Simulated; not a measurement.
# TlBr (Pm-3m): a sound gap and some common mistakes

How do typical input mistakes show in the output? The test case is TlBr (Pm-3m).

Program: an electronic-structure code. Level of theory: DFT, PBE, plane waves, PAW; PAW set soft_1. Results are calculated unless marked as measured.

## 1. The structure

It takes space group Pm-3m (No. 221, cubic). The conventional cell has a = 3.980 Å, b = 3.980 Å, c = 3.980 Å, α = 90.00°, β = 90.00°, γ = 90.00°. Nearest to Tl lie 8 Br at 3.45 Å. Br has 8 Tl at 3.45 Å nearest. Farther neighbours and most contacts between anions are not listed.

The cell and positions come from the Crystallography Open Database and are kept as given unless a step says otherwise. Spin-orbit coupling is left out unless a step names it.

## 2. The sound run: PBE bands

Levels along a band path, at the cheap level, show where the edges lie and whether the meshes to come will hold them.

Contents of input.yaml:

```yaml
crystal:
  lattice:
    - [3.98, 0.0, 0.0]
    - [0.0, 3.98, 0.0]
    - [0.0, 0.0, 3.98]
  atoms:
    - { symbol: Tl, position: [0.0, 0.0, 0.0] }
    - { symbol: Br, position: [0.5, 0.5, 0.5] }
kpoints:
  mp_grid: { grid: [6, 6, 6] }
  band_path:
    path:
      - [[0.0, 0.0, 0.0], [0.0, 0.5, 0.0], [0.5, 0.5, 0.0], [0.0, 0.0, 0.0], [0.5, 0.5, 0.5], [0.0, 0.5, 0.0]]
      - [[0.5, 0.5, 0.5], [0.5, 0.5, 0.0]]
    npoints: 10
hamiltonian:
  xc: pbe
  pseudopotentials: { kind: paw, paw: { folder: soft_1 } }
scf:
  occupations: { method: fermi_dirac, width: 0.02 }
  n_extra_bands: 4
output:
  eigenvalues: true
```

Command:

```sh
dft run input.yaml --threads 24 --pin off --max-ram 82944MiB --backend cuda --events-out ev --progress --plain --runs-dir out --devices 1 --max-vram 78GiB
```

Numbers of over 12 decimals in the logs are rounded to 6 here.

Output:

```text
scf.n_extra_bands = 4 over 10 filled bands (N_el = 20.0): the run solves 14 bands
GPUs: using 1 of 1 available (devices: 1).
Engine: dft, aarch64-unknown-linux-gnu
Pseudopotentials: kind: paw
Pseudopotential: Tl, paw, valence charge 13, recommended cutoff 420 eV (normal), soft_1/Tl.paw
Pseudopotential: Br, paw, valence charge 7, recommended cutoff 420 eV (normal), soft_1/Br.paw
Functional definition: PBE
  parameter kappa = 0.804
  parameter beta = 0.066725
  exchange = pbe_x(kappa = kappa, mu = beta*pi^2/3)
  correlation = pbe_c(beta = beta)
device memory: the entry about to start is reckoned to put 0.7 GiB on a device that reports 181.8 GiB free (of which the cap on the GPU budget leaves the run 78.0 GiB)
GPU FFT provider: cuFFT
GPU libraries: cuBLAS 13.8.1, cuFFT 12.4.0, cuSOLVER 12.3.2
GPU matrix products: emulated (plane waves: as basis.precision tells), large ones in fixed point in workspaces of 1.00 GiB
Crystal: 2 atoms, lattice volume = 63.045 Å³
Basis set: ecut = 420 eV, 1237 PW (Γ)
Bands: 14, of which v1, the nominal top of the filled ones, is band 10 counted from 1 (9 counted from 0)
Symmetry: 48 space group operations
Space group: Pm-3m (ITA 221), of the structure as read, at distance tolerance 4.0e-5 Å
k-points: 20 of 216
Non-local potential: Tl, projectors of the file, l = 0: 2, l = 1: 2, l = 2: 2, l = 3: 1
Non-local potential: Br, projectors of the file, l = 0: 2, l = 1: 2, l = 2: 2
PAW form: soft (Blöchl's): semilocal exchange-correlation on the pseudo side does not see the compensation charge
PAW one-centre angular grid: Tl, 590 points (default); XC on 64 Gauss nodes
PAW one-centre angular grid: Br, 110 points (default); XC on 64 Gauss nodes
Initial density: superposition of atomic densities (chi_scale 0.1, normalization cell, long waves kept (reshape's long-wave potential 0.00 eV rms))
Initial wavefunctions: pseudopotential atomic-orbital guess
GPU buffer pool allocated for 19683 grid points (all kernels)
GPU transforms: local potential and band sums: pruned to the plane-wave sphere, on 27×27×27
Functional: x = pbe(κ = 0.804, μ = 0.219515), c = pbe(β = 0.066725)
SCF iter   1: F=—  HF=-14231.575271 eV  |F-HF|=—  |Δ(HF+E_count)|=         —  Δρ=3.01e-2  dr2=1.07e0  ethr=3.10e-3  ⟨swp⟩=6.7  Hψ=1584  notcnv=0
preconditioner: auto → Resta (q_TF=auto, 2.253 Å⁻¹)  ε∞=3.4  [insulator: Δε(μ)=1.374 eV  Ē_g=13.526 eV  σ=0.020 eV  W_gap=1.00  n_scr=18 (ndim 8)  ℏωp=20.9 eV  f_vac=0.000  D(μ)=0.00/eV (n_scr^D=0)  ε∞_Penn≈3.4]
SCF iter   2: F=—  HF=-14231.212460 eV  |F-HF|=—  |Δ(HF+E_count)|=   3.63e-1  Δρ=9.30e-3  dr2=9.54e-2  ethr=3.10e-3  ⟨swp⟩=3.3  Hψ=706  notcnv=0
SCF iter   3: F=—  HF=-14231.180260 eV  |F-HF|=—  |Δ(HF+E_count)|=   3.22e-2  Δρ=3.43e-3  dr2=7.26e-3  ethr=4.77e-4  ⟨swp⟩=3.0  Hψ=677  notcnv=0
SCF iter   4: F=—  HF=-14231.179321 eV  |F-HF|=—  |Δ(HF+E_count)|=   9.39e-4  Δρ=4.37e-4  dr2=1.67e-4  ethr=3.63e-5  ⟨swp⟩=2.9  Hψ=539  notcnv=0
SCF iter   5: F=—  HF=-14231.179431 eV  |F-HF|=—  |Δ(HF+E_count)|=   1.10e-4  Δρ=1.54e-4  dr2=1.10e-5  ethr=8.37e-7  ⟨swp⟩=2.0  Hψ=480  notcnv=0
SCF iter   6: F=—  HF=-14231.179442 eV  |F-HF|=—  |Δ(HF+E_count)|=   1.08e-5  Δρ=2.21e-5  dr2=2.88e-7  ethr=5.50e-8  ⟨swp⟩=2.0  Hψ=458  notcnv=0
SCF iter   7: F=-14231.179443 eV  HF=-14231.179443 eV  |F-HF|=8.90e-9  |Δ(HF+E_count)|=   7.17e-7  Δρ=3.23e-6  dr2=6.12e-9  ethr=5.00e-10  ⟨swp⟩=4.5  Hψ=1269  notcnv=0
SCF 1 converged in 7 iterations: F = -14231.179443 eV  dr2 = 6.12e-9
[...]
device memory: the entry about to start is reckoned to put 0.9 GiB on a device that reports 180.1 GiB free (of which the cap on the GPU budget leaves the run 78.0 GiB)
NSCF: frozen V_eff on 62 k-points, pencils in batches of 32, up to order 64
SCF converged after 7 iterations
Free energy (F): -14231.179443 eV
Harris-Foulkes:  -14231.179443 eV  (|F-HF|=8.90e-9)
Internal energy: -14231.179443 eV  (E = F + TS)
E sigma→0 (E₀):  -14231.179443 eV
Fermi energy:    6.179902 eV
--- Per-component energies (eV) ---
  E_band       = -39.584952
  E_kinetic    = 396.590534
  E_local      = -1134.763632  (includes V_loc(G=0)·N_el)
  E_nonlocal   = 367.484214
  E_hartree    = 403.326451
  E_xc         = -383.823008
  E_vxc        = -232.893535  (∫ρ·V_xc dr)
  E_paw        = -12497.043328  (= ΣΔE_a)
  E_vpaw       = -242.656392  (= ΣTr[D̂ρ^β])
  E_aug_tail   = -0.000044  (compensation charges beyond the density's cutoff)
  E_ewald      = -1382.950630
  E_smearing   = -0.000000  (= −TS)
  E_closure    = -0.000000  (closes the sum)
  Σ components = -14231.179443   (vs F -14231.179443, Δ=0.00e0)
--- Band table (eV; the first three rows and the last of 20) ---
  k-point 0: bands = [... 6 lower, 0.6001, 3.9456, 3.9456, 3.9456, 12.2608, 12.2608, 12.4815, 12.4815]
  k-point 1: bands = [... 6 lower, 0.3705, 4.0603, 4.0603, 4.1041, 10.4581, 12.1086, 12.1086, 12.4324]
  k-point 2: bands = [... 6 lower, -0.0738, 4.3091, 4.3091, 4.6573, 8.2976, 11.3778, 11.3778, 12.8938]
  k-point 19: bands = [... 6 lower, 2.4955, 3.3283, 3.3283, 3.3283, 7.3948, 7.3948, 7.3948, 18.0597]
```

Wall time 1.8 s (1 × NVIDIA GB200 (shared by 2 runs) with 24 threads of Arm Neoverse V2, shared host); peak memory 1 GiB.

In the SCF lines HF is the Harris–Foulkes energy and dr2 the Hartree energy of the density residual, in eV; the loop may stop once dr2 is under the threshold and the program's other checks hold. Hψ counts applications of the Hamiltonian.

This step gave:

```yaml
filled_bands: 10
gap: 1.862 eV
valence_top_at: X
conduction_bottom_at: X
least_direct_gap: 1.862 eV
```

The gap is direct, at (0.000, 0.500, 0.000).

## 3. Faulty input 1

input.yaml, the sections that differ from step 2:

```yaml
kpoints:
  mp_grid: { grid: [6, 6, 6] }
  band_path:
    path: [[0.0, 0.0, 0.0], [0.0, 0.5, 0.0], [0.5, 0.5, 0.0], [0.5, 0.5, 0.5]]
    npoints: 1
scf:
  occupations: { method: fermi_dirac, width: 0.02 }
  n_extra_bands: 4
  max_iter: 60
basis:
  ecutwfc: 60
# crystal, hamiltonian, output: as in step 2
```

Output:

```text
Warning: basis.ecutwfc = 60 eV is below the records' recommended 420 eV, and the density's cutoff is lower with it unless basis.ecutrho_ratio is high enough to keep the records' density cutoff: compare with a run at a higher cutoff
Warning: basis.ecutrho_ratio 4 (ecutrho = 240 eV, dense FFT grid 12×12×12): the grid does not resolve the core-correction charge of Br (measure 2.33 e/Å^2.5), Tl (1.82); warned from 0.08. The energy and each atom's force then go with where the atoms sit on the grid: [figures from the program's tests cut] If this deck is also warned that a cutoff or its ratio is below what is recommended, mend that before anything bel [...]
[...]
GPUs: using 1 of 1 available (devices: 1).
[...]
GPU FFT provider: cuFFT
GPU libraries: cuBLAS 13.8.1, cuFFT 12.4.0, cuSOLVER 12.3.2
[...]
Crystal: 2 atoms, lattice volume = 63.045 Å³
Basis set: ecut = 60 eV, 81 PW (Γ)
Bands: 14, of which v1, the nominal top of the filled ones, is band 10 counted from 1 (9 counted from 0)
[... 1 set-up line left out ...]
[...]
k-points: 20 of 216
[...]
GPU buffer pool allocated for 1728 grid points (all kernels)
GPU transforms: local potential and band sums: the whole-box path, slower on large boxes, on 9×9×12 (no pruned transform is built for box sides of 9, 12 points)
[...]
SCF iter   1: F=—  HF=-14054.013482 eV  |F-HF|=—  |Δ(HF+E_count)|=         —  Δρ=5.49e-1  dr2=2.47e2  ethr=3.10e-3  ⟨swp⟩=5.8  Hψ=1403  notcnv=0
[...]
SCF iter  12: F=-13923.597146 eV  HF=-13923.597146 eV  |F-HF|=4.05e-9  |Δ(HF+E_count)|=   2.99e-8  Δρ=5.05e-6  dr2=1.36e-8  ethr=5.00e-10  ⟨swp⟩=3.6  Hψ=1000  notcnv=0
SCF 1 converged in 12 iterations: F = -13923.597146 eV  dr2 = 1.36e-8
[...]
NSCF: frozen V_eff on 4 k-points
SCF converged after 12 iterations
Free energy (F): -13923.597146 eV
[...]
Internal energy: -13923.591448 eV  (E = F + TS)
E sigma→0 (E₀):  -13923.594297 eV
Entropy (-TS):   -0.005697 eV (-2.849 meV/atom)
Fermi energy:    7.743536 eV
[...]
--- Band table (eV; the first three rows and the last of 20) ---
  k-point 0: bands = [... 6 lower, -3.8246, 4.5155, 4.5155, 4.5155, 9.7275, 9.7275, 9.7275, 14.3281]
  k-point 1: bands = [... 6 lower, 0.8805, 5.1406, 6.4832, 6.4832, 8.7686, 9.7892, 9.7892, 15.7465]
  k-point 2: bands = [... 6 lower, 2.2681, 6.3859, 7.2166, 7.4985, 7.4985, 9.2267, 9.2267, 16.3688]
  k-point 19: bands = [... 6 lower, 6.5284, 6.5284, 8.1457, 8.1457, 8.1457, 8.9963, 8.9963, 22.2720]
```

Elapsed: 1.8 s, on 1 × NVIDIA GB200 (shared by 2 runs) with 24 threads; peak memory 1 GiB; 1.7 s of CPU time.

It printed:

```
Fermi energy     : 7.744 eV
gap              : -1.630 eV
least direct gap : 0 eV
```

What is the fault?

The run ended normally, though the input holds a fault or crude settings.

The fault: cutoff far too low. The basis can't hold the pseudo-orbitals, so levels and energy are far off. The gap by band count reads -1.63 eV (the bands overlap) against 1.86 eV.

## 4. Faulty input 2

input.yaml, the sections that differ from step 3:

```yaml
kpoints:
  mp_grid: { grid: [1, 1, 1] }
scf:
  occupations: { method: fermi_dirac, width: 0.02 }
  n_extra_bands: 4
# crystal, hamiltonian, output: as in step 3
# basis: removed
```

Output:

```text
[...]
GPUs: using 1 of 1 available (devices: 1).
[...]
GPU FFT provider: cuFFT
GPU libraries: cuBLAS 13.8.1, cuFFT 12.4.0, cuSOLVER 12.3.2
[...]
Crystal: 2 atoms, lattice volume = 63.045 Å³
Basis set: ecut = 420 eV, 1237 PW (Γ)
Bands: 14, of which v1, the nominal top of the filled ones, is band 10 counted from 1 (9 counted from 0)
[... 1 set-up line left out ...]
[...]
k-points: 1
[...]
GPU buffer pool allocated for 19683 grid points (all kernels)
[...]
SCF iter   1: F=—  HF=-14231.222303 eV  |F-HF|=—  |Δ(HF+E_count)|=         —  Δρ=2.18e-2  dr2=3.61e-1  ethr=3.10e-3  ⟨swp⟩=7.0  Hψ=76  notcnv=0
[...]
SCF iter   7: F=-14231.179735 eV  HF=-14231.179735 eV  |F-HF|=2.43e-9  |Δ(HF+E_count)|=   2.22e-7  Δρ=1.95e-6  dr2=2.63e-9  ethr=5.00e-10  ⟨swp⟩=4.0  Hψ=46  notcnv=0
SCF 1 converged in 7 iterations: F = -14231.179735 eV  dr2 = 2.63e-9
[...]
SCF converged after 7 iterations
Free energy (F): -14231.179735 eV
[...]
Internal energy: -14231.179735 eV  (E = F + TS)
E sigma→0 (E₀):  -14231.179735 eV
Fermi energy:    8.354744 eV
[...]
--- Band table (eV) ---
  k-point 0: bands = [... 6 lower, 0.4045, 4.3334, 4.3334, 4.3334, 12.3761, 12.3761, 12.3761, 12.4810]
```

Elapsed: 1.5 s, on 1 × NVIDIA GB200 (shared by 2 runs) with 24 threads; peak memory 0.84 GiB.

It printed:

```
Fermi energy     : 8.355 eV
gap              : 8.043 eV
least direct gap : 8.043 eV
```

What is wrong here?

The run ended normally, though the input holds a fault or crude settings.

The fault: gap read at the zone centre alone. One k point gives a poor density, and only the levels at Γ. The gap by band count reads 8.04 eV against 1.86 eV.

## 5. Faulty input 3

input.yaml, the sections that differ from step 4:

```yaml
kpoints:
  mp_grid: { grid: [6, 6, 6] }
hamiltonian:
  xc: hse
  pseudopotentials: { kind: paw, paw: { folder: soft_1 } }
scf:
  occupations: { method: fixed }
  n_extra_bands: 4
# crystal, output: as in step 4
```

Output:

```text
Error: YAML parse error: error: line 12 column 7: hamiltonian.xc: unknown variant `hse`, expected one of `lda`, `lda-pw`, `pw92`, `pbe`, `pbesol`, `rpbe`, `revpbe`, `blyp`, `pbe0`, `revpbe0`, `b3lyp`, `b3lyp5`, `hse06`, `wpbeh`, `hiss`, `lc_wpbe`, `cam_b3lyp`, `hf`, `r2scan`, `r2scanh`, `r2scan0`, `r2scan50`
  --> <input>:12:7
   |
10 |   mp_grid: { grid: [6, 6, 6] }
11 | hamiltonian:
12 |   xc: hse
   |       ^ hamiltonian.xc: unknown variant `hse`, expected one of `lda`, `lda-pw`, `pw92`, `pbe`, `pbesol`, `rpbe`, `revpbe`, `blyp`, `pbe0`, `revpbe0`, `b3lyp`, `b3lyp5`, `hse06`, `wpbeh`, `hiss`, `lc_wpbe`, `cam_b3lyp`, `hf`, `r2scan`, `r2scanh`, `r2scan0`, `r2scan50`
13 |   pseudopotentials: { kind: paw, paw: { folder: soft_1 } }
14 | scf:
   |
```

Elapsed: 0.02 s, on 24 threads; peak memory 0.018 GiB.

Q: What is wrong here?

The run ended with an error.

The program's message: “Error: YAML parse error: error: line 12 column 7: hamiltonian.xc: unknown variant `hse`, expected one of `lda`, `lda-pw`, `pw92`, `pbe`, `pbesol`, `rpbe`, `revpbe`, `blyp`, `pbe0`, `revpbe0`, `b3lyp`, …”

The fault: a key or word of another program. The word belongs to another program; here the wavefunction cutoff is basis.ecutwfc, the mesh kpoints.mp_grid and the screened hybrid hse06.

## 6. Faulty input 4

input.yaml, the sections that differ from step 5:

```yaml
kpoints:
  mp_grid: { grid: [6, 6, 6] }
  band_path:
    path: [[0.0, 0.0, 0.0], [0.0, 0.5, 0.0], [0.5, 0.5, 0.0], [0.5, 0.5, 0.5]]
    npoints: 1
hamiltonian:
  xc: pbe
  pseudopotentials: { kind: paw, paw: { folder: soft_1 } }
scf:
  occupations: { method: fermi_dirac, width: 0.05 }
  n_extra_bands: 4
  max_iter: 60
total_charge: -1
# crystal, output: as in step 5
```

Output:

```text
[...]
GPUs: using 1 of 1 available (devices: 1).
[...]
GPU FFT provider: cuFFT
GPU libraries: cuBLAS 13.8.1, cuFFT 12.4.0, cuSOLVER 12.3.2
[...]
Crystal: 2 atoms, lattice volume = 63.045 Å³
Basis set: ecut = 420 eV, 1237 PW (Γ)
Bands: 15, of which v1, the nominal top of the filled ones, is band 11 counted from 1 (10 counted from 0)
[... 1 set-up line left out ...]
[...]
k-points: 20 of 216
[...]
GPU buffer pool allocated for 19683 grid points (all kernels)
[...]
SCF iter   1: F=—  HF=-14224.104493 eV  |F-HF|=—  |Δ(HF+E_count)|=         —  Δρ=5.45e-2  dr2=2.35e0  ethr=3.10e-3  ⟨swp⟩=6.2  Hψ=1684  notcnv=0
[...]
SCF iter   7: F=-14223.156324 eV  HF=-14223.156324 eV  |F-HF|=5.46e-11  |Δ(HF+E_count)|=   7.49e-7  Δρ=3.92e-6  dr2=1.00e-8  ethr=4.76e-10  ⟨swp⟩=5.0  Hψ=1393  notcnv=0
SCF 1 converged in 7 iterations: F = -14223.156324 eV  dr2 = 1.00e-8
[...]
SCF converged after 7 iterations
Free energy (F): -14223.156324 eV
[...]
Internal energy: -14223.145099 eV  (E = F + TS)
E sigma→0 (E₀):  -14223.150712 eV
Entropy (-TS):   -0.011225 eV (-5.612 meV/atom)
Fermi energy:    8.208920 eV
[...]
--- Band table (eV; the first three rows and the last of 20) ---
  k-point 0: bands = [... 7 lower, 3.5317, 3.5317, 3.5317, 11.6753, 11.6753, 12.2496, 12.2496, 12.2496]
  k-point 1: bands = [... 7 lower, 3.6476, 3.6476, 3.7219, 10.1014, 11.8464, 11.8612, 11.8612, 13.2637]
  k-point 2: bands = [... 7 lower, 3.8985, 3.8985, 4.3354, 7.9239, 11.1044, 11.1044, 12.3079, 15.5831]
  k-point 19: bands = [... 7 lower, 2.8980, 2.8980, 2.8980, 6.9870, 6.9870, 6.9870, 17.5139, 17.5139]
```

Elapsed: 1.4 s, on 1 × NVIDIA GB200 (shared by 2 runs) with 24 threads; peak memory 0.99 GiB; 1.8 s of CPU time.

It printed:

- Fermi energy: 8.209 eV

**Question.** What is the fault?

The run ended normally, though the input holds a fault or crude settings.

The fault: a charged cell. The added or removed charge fills or empties states, and the cell is no longer the neutral crystal; it is another system.

## 7. What came out

```json
{
 "sound run": "gap 1.86 eV",
 "cutoff far too low": "converged, gap -1.63 eV",
 "gap read at the zone centre alone": "converged, gap 8.04 eV",
 "a key or word of another program": "refused",
 "a charged cell": "converged"
}
```

2 of the 4 faulty inputs ran to the end and printed a gap: a normal exit is no proof of a sound input, and warnings, forces and pressure in the log are worth a look.

[Paths, hosts, dates, memory and timing lines, banners, echoed tables and standing remarks are left out of the program output.]

[Logs are printed without paths, hosts, clocks, repeated set-up lines and the standing remarks that a program may print on its own settings, such as how far it seeks lower states.]

[Runs of the session that timed out or met a known fault of the program may be left out.]

[Cells called generated may have been cut or substituted from an entry of the Crystallography Open Database or the Materials Project.]

[Hosts, paths, dates, database ids (printed as entryN), source tags and the programs' standing remarks are cut or masked in the printed files.]
